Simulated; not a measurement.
# Sr_Hf in HfO2 (P2_1/c), charge 0, part 2 of 2

One charge state (0) of a substitutional impurity in HfO2 (P2_1/c), run in a cell of 96 host atoms with 1 Hf taken out and 1 Sr put in.

Plane-wave PAW DFT, r2SCAN; relaxation and single points of a defect supercell.

So far: Set-up; Relaxing the atoms, r2SCAN.

**3. Single point on the relaxed structure**

Level of this step: plane-wave PAW DFT, r2SCAN; single point of a neutral defect supercell on the structure relaxed with r2SCAN; PAW set soft_1.

Defect states can disperse in a cell of this size, so the energy is taken again at a 2×2×2 shifted mesh, on the relaxed structure. This run also reports how far each state near the gap is spread, and the spin density at the nuclei.

The sampling is now a 2×2×2 shifted mesh.

Contents of q0_M2.point/input.yaml:

```yaml
crystal:
  checkpoint: "../q0_M2.relax.run"
  host: checkpoint
basis:
  ecutwfc: 500
  xc_grid: 2
hamiltonian:
  xc: r2scan
  pseudopotentials: { kind: paw, paw: { folder: soft_1 } }
kpoints:
  mp_grid: { grid: [2, 2, 2], shift: [0.5, 0.5, 0.5] }
magnetization:
  spin_polarized: true
  initial_magnetization: 2
  spin_locking: { lock_magnetization: hard }
scf:
  occupations: { method: fermi_dirac, width: 0.01 }
  max_iter: 60
output:
  forces: true
  eigenvalues: true
  charged_corrections:
    epsilon: [[5.04, 0.0, 0.14], [0.0, 5.07, 0.0], [0.14, 0.0, 4.75]]
    static_epsilon: [[20.65, 0.0, 1.35], [0.0, 18.84, 0.0], [1.35, 0.0, 15.26]]
    defect_position: [0.638089, 0.520914, 0.604131]
  eigenstates: { localisation: true }
  populations: true
  efg: {}
  band_densities: [{ bands: [v1, v1] }, { bands: [c1, c1] }]
  write_density: true
  write_potential: true
  volumetric_format: npy
  elf: true
checkpoint:
  read: "../q0_M2.relax.run"
  write: "../q0_M2.point.run"
  compress: false
  write_wavefunctions: false
  write_every: 100000
```

The run is started by

```
$ dft run input.yaml --threads 5 --pin off --max-ram 37683MiB --backend cuda --events-out ev --progress --plain --runs-dir out
```

Numbers of over 12 decimals in the logs are rounded to 6 here.

The log of the run:

```text
[...]
crystal.checkpoint: the structure is that of <dir>, a `relax` run, at its step 22: its result, under r2scan at a charge of 0 e; 96 atoms read, 0 with a starting moment; crystal.structure_sha256 for this input is
Sr, Hf: output.efg is read without spin–orbit coupling, which moves field gradients at and beside such atoms by some per cent and up to a factor of two; PAW files take it under magnetization.noncollinear and magnetization.spin_orbit
[...]
concurrent solve slots: 4 of 5 are kept, ahead of what memory takes: no pass of the eigensolver takes more rounds on 4
[...]
GPU FFT provider: cuFFT
GPU libraries: cuBLAS 13.8.2, cuFFT 12.4.0, cuSOLVER 12.3.4
Crystal: 96 atoms, lattice volume = 1107.655 Å³
Basis set: ecut = 500 eV, 28081 PW (Γ), exchange–correlation on 150×160×160 points (8 copies of the dense FFT grid, shifted against one another)
Bands: 722, of which v1, the nominal top of the filled ones, is band 600 counted from 1 (599 counted from 0)
Symmetry: 1 space group operations
[...]
k-points: 4 of 8 (time reversal used)
[...]
Stability of the state it starts from, as read at its close in the collinear treatment: not read, because the mixer in use, unlike msr1, does not test its closes by its own steps (another_mixer); its run was given moments
Starting moments: Σ|m| = 2 μB on 96 of 96 sites; this step starts from the density that it was given
[...]
GPU buffer pool allocated for 480000 grid points (all kernels)
[...]
SCF iter   7: F=-527882.058637 eV  HF=-527882.058637 eV  |F-HF|=4.42e-9  |Δ(HF+E_count)|=   1.75e-8  Δρ=1.73e-6 (↑1.71e-6 ↓1.73e-6)  dr2=9.46e-8  dr2_τ=1.65e-9  dr2_m=2.02e-9  M=2.000 μB ∫|m|=2.349 μB  ethr=8.33e-12  ⟨swp⟩=9.8  Hψ=46500  notcnv=0
SCF 1 converged in 7 iterations: F = -527882.058637 eV  dr2 = 9.46e-8
[...]
some or all of what a close reads of its open shells is tried by no SCF: some or all of their fillings by name were not asked, since the model of its bands would take too long in so large a cell. [...]
this state was not tested for a lower state beside it, because the mixer in use, unlike msr1, does not test its closes by its own steps (another_mixer; see scf.mixing.algorithm and scf.lower_state_search)
SCF converged after 7 iterations
Magnetization: 2.0000 μB (601.0000 up, 599.0000 down)
Absolute magnetization: 2.3542 μB (∫|ρ↑−ρ↓|, with the PAW one-centre terms)
[...]
Per-site moments (μB) at R_I (Å): [(0.00275827, 0.838575), (-0.00395678, 0.814884), (-2.9804779015610006e-5, 0.842667), [... 93 left out ...]
Free energy (F): -527882.058637 eV
[...]
Internal energy: -527882.058637 eV  (E = F + TS)
E sigma→0 (E₀):  -527882.058637 eV
Fermi energy:    12.686720 (↑ 14.827799, ↓ 12.684682) eV
[...]
--- Forces (eV/Å), atoms counted from 1 ---
  atom   1  Hf    -0.00128288    -0.00397124    -0.01020003
  atom   2  Hf    -0.01641641    -0.00131032    -0.00013553
  [... 19 atoms left out ...]
  atom  22  O      0.01836377     0.00599521     0.00798082
  [... 30 atoms left out ...]
  atom  53  O     -0.00556494     0.01063183     0.00471953
  [... 14 atoms left out ...]
  atom  68  O     -0.00461182     0.00284913    -0.00027992
  [... 4 atoms left out ...]
  atom  73  Hf     0.01276820     0.01003524    -0.00814305
  [... 10 atoms left out ...]
  atom  84  O      0.00583542     0.00206050    -0.00009304
  [... 2 atoms left out ...]
  atom  87  Hf     0.00011239     0.01103126     0.01255509
  atom  88  Sr     0.00625946    -0.00861427    -0.00897552
  [... 1 atom left out ...]
  atom  90  O     -0.00196594     0.00341723     0.00370483
  atom  91  O     -0.00865275    -0.01036680    -0.00268830
  [... 1 atom left out ...]
  atom  93  O     -0.00140747     0.00768855    -0.00757248
  [... 3 atoms left out ...]
  max |Σ_I F_I| component: 4.23e-3 eV/Å
--- PAW observables at the nuclei: V_zz in 10²¹ V/m², potentials from the cell's mean, atoms counted from 1 ---
  [... 42 lines on atoms farther from the defect left out ...]
  atom  22  O  V_zz =   +12.879435   η = 0.3094   by run symmetry: allowed
            electrostatic potential = -629.320236 V   contact ρ = 2157.818721 e/Å³   contact ρ_s (e/Å³): all electrons +0.706400, valence +1.611944
  [... 60 lines on atoms farther from the defect left out ...]
  atom  53  O  V_zz =    -1.272166   η = 0.9090   by run symmetry: allowed
[...]
atom  68  O  V_zz =    -3.251921   η = 0.2235   by run symmetry: allowed
[...]
atom  73  Hf V_zz =   +18.166437   η = 0.0674   by run symmetry: allowed
[...]
atom  84  O  V_zz =    -2.223069   η = 0.9847   by run symmetry: allowed
[...]
atom  87  Hf V_zz =    -8.939163   η = 0.5572   by run symmetry: allowed
[...]
atom  88  Sr V_zz =    -9.234407   η = 0.7464   by run symmetry: allowed
[...]
atom  90  O  V_zz =    -3.580654   η = 0.1608   by run symmetry: allowed
[...]
atom  91  O  V_zz =    -1.681264   η = 0.2016   by run symmetry: allowed
[...]
atom  93  O  V_zz =   +15.863191   η = 0.1740   by run symmetry: allowed
[...]
--- Band table (eV; the first three rows and the last of 8) ---
[...]
[... further k-points left out ...]
--- Löwdin populations: 96 sites ---
  site symbol       q [e]    m [muB]
     0     Hf     24.5026     0.0015
     1     Hf     24.5456    -0.0243
  [... 19 atoms left out ...]
    21      O      6.6185     0.5419
  [... 30 atoms left out ...]
    52      O      6.7794     0.0116
  [... 14 atoms left out ...]
    67      O      6.7970     0.0031
  [... 4 atoms left out ...]
    72     Hf     24.5162    -0.0015
  [... 10 atoms left out ...]
    83      O      6.7471     0.0099
  [... 2 atoms left out ...]
    86     Hf     24.4913    -0.0016
    87     Sr      8.2117     0.0172
  [... 1 atom left out ...]
    89      O      6.7869     0.0083
    90      O      6.7814     0.0142
  [... 1 atom left out ...]
    92      O      6.5905     0.6116
  [... 3 atoms left out ...]
  spilling = 0.002835 (of n_electrons = 1200.000000)
--- Band densities, each state counted as filled ---
  window                                       electrons  max residual (eV)  cut levels
  bands: [v1, v1]                    1.000000 + 1.000000             3.0e-4           0
  bands: [c1, c1]                    1.000000 + 1.000000             1.4e-4           0
```

Elapsed: 48 s, on 1 × NVIDIA H100 80GB HBM3 with 5 threads of AMD EPYC 7R13 (Zen 3), shared host; peak memory 5.2 GiB; 3.2 min of CPU time.

Reading the cycles: dr2 is the Hartree energy of the density residual (eV), the measure of convergence; HF is the Harris–Foulkes estimate of the energy, which meets the free energy F at convergence.

Under r2SCAN at a 2×2×2 shifted mesh the largest force component on this structure is 0.02 eV/Å.

From eigenstates.tsv, first k-point; energies on the run's zero. The participation number counts the atoms that a state is spread over, of 96; bands count from 0.

```csv
spin,band,energy (eV),occupation,participation,largest share on,share
down,593,12.070,1.00,36.7,O47,0.07
down,594,12.116,1.00,44.2,O84,0.06
down,595,12.146,1.00,41.8,O23,0.04
down,596,12.233,1.00,18.4,O84,0.14
down,597,12.348,1.00,15.2,O84,0.13
down,598,12.412,1.00,21.2,O71,0.09
down,599,12.952,0.00,3.1,O93,0.51
down,600,13.328,0.00,3.1,O22,0.45
down,601,17.308,0.00,60.1,Hf14,0.04
down,602,17.367,0.00,51.1,Hf26,0.04
down,603,17.540,0.00,54.0,Hf75,0.04
up,595,12.060,1.00,35.0,O72,0.06
up,596,12.077,1.00,41.4,O84,0.08
up,597,12.138,1.00,41.5,O45,0.05
up,598,12.214,1.00,17.6,O84,0.14
up,599,12.331,1.00,15.0,O84,0.13
up,600,12.408,1.00,21.5,O71,0.10
up,601,17.303,0.00,60.4,Hf14,0.04
up,602,17.358,0.00,50.5,Hf74,0.04
up,603,17.534,0.00,54.0,Hf75,0.04
up,604,17.627,0.00,53.4,Hf3,0.04
up,605,17.644,0.00,50.6,Hf37,0.06
```

Under r2SCAN at the first k-point of a 2×2×2 shifted mesh, the highest filled state is spin down, spread over 21 of 96 atoms, and the lowest empty one, 0.54 eV above it, is spin down, spread over 3 of 96 atoms.

Löwdin populations of the atoms near the centre, and their excess over far atoms of the same element, which can also hold differences between inequivalent host sites (the log counts sites from 0):

```csv
atom,distance from the centre (Å),electrons,excess
Sr88,0.17,8.212,-
O93,2.30,6.590,-0.110
O91,2.31,6.781,0.081
O84,2.36,6.747,0.046
O90,2.38,6.787,0.086
O68,2.39,6.797,0.096
O53,2.41,6.779,0.079
O22,2.48,6.619,-0.082
```

The largest moments in the atoms' spheres: O93 0.53, O22 0.48, O5 0.38, O46 0.27, O96 0.02, Sr88 0.02 μB.

Contact couplings A = (2/3) μ0 ge μB gN μN ρs / (2S h), for each element's most abundant magnetic isotope:

```csv
atom,isotope,distance from the centre (Å),contact spin density (e/Å³),A (MHz)
O5,17O,4.54,0.874,-39.2
O93,17O,2.30,0.737,-33.1
O22,17O,2.48,0.706,-31.7
O46,17O,4.46,0.436,-19.6
Sr88,87Sr,0.17,1.05,-15.2
Hf39,177Hf,4.02,-0.884,-11.9
Hf15,177Hf,4.06,-0.781,-10.5
Hf2,177Hf,3.41,-0.697,-9.4
Hf85,177Hf,3.48,-0.447,-6.0
Hf40,177Hf,5.10,-0.282,-3.8
```

Spin density in the ab plane at fractional z = 0.604, through the centre, with atoms of Hf and O and Sr within 0.45 Å of it.

Values in e/Å³, 13 rows by 16 columns, each cell a mean:
```
 0.00  0.00  0.00  0.00  0.00  0.00  0.05  0.21  0.02  0.00  0.00  0.00  0.00  0.00  0.00  0.00
 0.00  0.00  0.00  0.00  0.00  0.00  0.00  0.20  0.12  0.00  0.00  0.00  0.00  0.00  0.00  0.00
 0.00  0.00  0.00  0.00  0.00  0.00  0.00 -0.01  0.02  0.01  0.00  0.00  0.00  0.00  0.00  0.00
 0.00  0.00  0.00  0.00  0.00  0.00  0.00  0.00  0.08  0.03  0.00  0.00  0.00  0.00  0.00  0.00
 0.00  0.00  0.00  0.00  0.00  0.00  0.00  0.00  0.02  0.00  0.00  0.00  0.00  0.00  0.00  0.00
 0.00  0.00  0.00  0.00  0.00  0.00  0.00  0.00  0.00  0.00  0.01  0.01  0.00  0.00  0.00  0.00
 0.00  0.00  0.00  0.00  0.00  0.00  0.01  0.07  0.01  0.01  0.01  0.01  0.00  0.00  0.00  0.00
 0.00  0.00  0.00  0.00  0.00  0.03  0.12  0.37  0.05  0.00  0.00  0.00  0.00  0.00  0.00  0.01
 0.00  0.00  0.00  0.00  0.00  0.00  0.00  0.01  0.01  0.00  0.00  0.00  0.00  0.00  0.00  0.00
 0.00  0.00  0.00  0.00  0.00  0.00  0.00  0.00  0.00  0.00  0.00  0.00  0.00  0.00  0.00  0.00
 0.00  0.00  0.00  0.00  0.00  0.00  0.00  0.00  0.00  0.00  0.00  0.00  0.00  0.00  0.00  0.00
 0.00  0.00  0.00  0.00  0.00  0.00  0.00  0.00  0.00  0.00  0.00  0.00  0.00  0.00  0.00  0.00
 0.00  0.00  0.00  0.00  0.00  0.00  0.01  0.02  0.00  0.00  0.00  0.00  0.00  0.00  0.00  0.00
```
Columns run along a (10.2 Å), rows up along b (10.4 Å). Atoms in or near the plane, at fractional coordinates: Hf at (0.13, 0.02), O at (0.42, 0.42), Hf at (0.35, 0.77), Hf at (0.14, 0.52), O at (0.46, 0.92), Hf at (0.64, 0.02), O at (0.97, 0.42), Hf at (0.86, 0.76), Sr at (0.63, 0.51), O at (0.96, 0.91).

Electrostatic potential energy in the ab plane at fractional z = 0.604, through the centre, with atoms of Hf and O and Sr within 0.45 Å of it. With pseudopotentials it is smooth inside the atoms' cores, unlike the true potential.

Values in eV, 13 rows by 16 columns, each cell a mean:
```
  0  -7 -12   0  13  16  10 -13  -1  -4 -12  -3  13  17  12  -9
  6  15  13  14  11   5   4 -10   5  16  14  15  13   8   5 -10
 18  19  18  13  -6 -19 -12  11  17  18  18  15  -1 -17 -13   9
 16  18  17  13  -1 -14  -6  11   1  14  18  14   0 -15 -11  10
 12  12   9  12  13  12  14  17  13  14  13  15  14  11  13  16
 11 -11 -15  -7  13  18  18  17  10 -10 -15   3  16  18  19  18
  6 -14 -13 -11  11  17  11  11   6 -20 -21  -5  14  18  18   8
 -6   9   3  10  15  13 -15 -10  13   4   1  11  15  15   8 -20
 16  18  17  16   9  -1   0  11  17  17  17  16   8  -7  -5   5
 17  19  18  14  -2 -20 -15   9  17  19  18  15  -1 -19 -17   6
 13  16  16  14   8  -3   1  13  11  16  16  15  10   1   3  13
 13   0  -5   6  14  15  16  18  14   2  -6   3  14  16  17  18
  5 -16 -11 -11  12  17  18  17   9 -15  -9 -14  10  18  19  17
```
Columns run along a (10.2 Å; values clipped at the 3rd and 97th percentile), rows up along b (10.4 Å). Atoms in or near the plane, at fractional coordinates: Hf at (0.13, 0.02), O at (0.42, 0.42), Hf at (0.35, 0.77), Hf at (0.14, 0.52), O at (0.46, 0.92), Hf at (0.64, 0.02), O at (0.97, 0.42), Hf at (0.86, 0.76), Sr at (0.63, 0.51), O at (0.96, 0.91).

ELF in the ab plane at fractional z = 0.604, through the centre, with atoms of Hf and O and Sr within 0.45 Å of it. It is the smooth field of the valence electrons, not physical close to the nuclei.

Values, 13 rows by 16 columns, each cell a mean:
```
0.61 0.42 0.58 0.24 0.06 0.11 0.65 0.72 0.68 0.36 0.57 0.31 0.05 0.11 0.66 0.75
0.73 0.19 0.04 0.10 0.12 0.16 0.48 0.72 0.68 0.18 0.04 0.10 0.12 0.12 0.50 0.75
0.17 0.04 0.03 0.05 0.38 0.77 0.52 0.20 0.27 0.17 0.03 0.05 0.27 0.71 0.56 0.22
0.63 0.50 0.10 0.05 0.25 0.57 0.38 0.47 0.82 0.75 0.18 0.03 0.23 0.62 0.52 0.27
0.74 0.48 0.12 0.11 0.31 0.24 0.07 0.38 0.60 0.38 0.14 0.07 0.27 0.23 0.07 0.46
0.17 0.51 0.75 0.44 0.14 0.14 0.06 0.04 0.25 0.70 0.73 0.48 0.12 0.17 0.04 0.10
0.43 0.61 0.82 0.55 0.04 0.26 0.70 0.55 0.36 0.65 0.47 0.72 0.06 0.06 0.42 0.67
0.77 0.27 0.19 0.09 0.07 0.46 0.80 0.76 0.27 0.48 0.53 0.18 0.07 0.10 0.64 0.70
0.48 0.12 0.03 0.07 0.09 0.27 0.43 0.47 0.15 0.02 0.02 0.07 0.14 0.39 0.39 0.50
0.27 0.20 0.03 0.03 0.30 0.76 0.61 0.15 0.40 0.29 0.04 0.03 0.25 0.77 0.73 0.17
0.77 0.62 0.12 0.11 0.22 0.32 0.22 0.44 0.79 0.66 0.14 0.10 0.22 0.27 0.20 0.41
0.46 0.34 0.37 0.18 0.40 0.34 0.07 0.27 0.48 0.33 0.39 0.21 0.39 0.40 0.07 0.27
0.18 0.74 0.84 0.52 0.08 0.08 0.13 0.28 0.16 0.64 0.85 0.64 0.10 0.10 0.13 0.28
```
Columns run along a (10.2 Å), rows up along b (10.4 Å). Atoms in or near the plane, at fractional coordinates: Hf at (0.13, 0.02), O at (0.42, 0.42), Hf at (0.35, 0.77), Hf at (0.14, 0.52), O at (0.46, 0.92), Hf at (0.64, 0.02), O at (0.97, 0.42), Hf at (0.86, 0.76), Sr at (0.63, 0.51), O at (0.96, 0.91).

From the caveats of place-levels on the r2SCAN run of this state at a 2×2×2 shifted mesh, each cut to its opening words:

- charge 0 (2 μB): the far atoms show a dipole or second moment of the defect's charge, for which the correction takes or leaves out 0.086 eV: further moments aren't read, and [...]
- charge 0 (2 μB): its displacements don't fall off away from the defect: farther atoms stand 0.032 Å off the host's places
- charge 0 (2 μB): flagged: stability check not made

**4. Outcome**

| Property | Result |
| --- | --- |
| charge | 0 |
| total moment | 2.00 μB, locked in the input |
| energy gained in the first finished relaxation of this state as set up | 4.75 eV, from the randomly displaced start |
| largest displacement from the ideal sites | 0.50 Å |
| neighbours of Sr88 | O 2.32, O 2.34, O 2.34, O 2.41, O 2.41, O 2.46, O 2.47 Å |
| move of Sr88 off its site | 0.17 Å |
| highest filled state at the first k-point | spin down, spread over 21 of 96 atoms |
| lowest empty state at the first k-point | 0.54 eV above it, spin down, spread over 3 of 96 atoms |
| largest moment in an atom's sphere | 0.53 μB on O93; 1 other comes within a tenth of that |
| largest contact hyperfine coupling | -39 MHz (17O, O5) |

What this shows: At charge 0 the cell relaxes by 4.75 eV from its start (a figure that depends in part on that start) in its first finished relaxation; after the last one (r2SCAN) atoms stand up to 0.50 Å from the ideal sites; at the first k-point the highest filled state is spread over 21 of 96 atoms and the lowest empty one lies 0.54 eV above it. place-levels (r2SCAN) holds charge 0 at 2 μB (lowest) and 0 μB (0.37 eV over the lowest), and puts (+1/0) at -0.04 eV (with band filling) and (0/−1) at 0.10 eV above the valence top, with a gap of 4.60 eV. The energy fell by 4.751 eV from the randomly displaced start; against the sites as typed, O22 ends farthest off, by 0.50 Å, once the mean shift is taken out. Limits: r2SCAN makes the gap too small and tends to spread out bound carriers; spin–orbit coupling, which can matter with heavy atoms, is left out.

[Logs are printed without paths, hosts, clocks, repeated set-up lines and the standing remarks that a program may print on its own settings, such as how far it seeks lower states.]

[Hosts, paths, dates, database ids (printed as entryN), source tags and the programs' standing remarks are cut or masked in the printed files.]

[A defect's name tells the site on which it was built; relaxed atoms can leave that site.]

[For some hosts the program warned that the k-mesh of the response run may be too coarse for force constants and the static dielectric constant; such warnings are not shown here.]
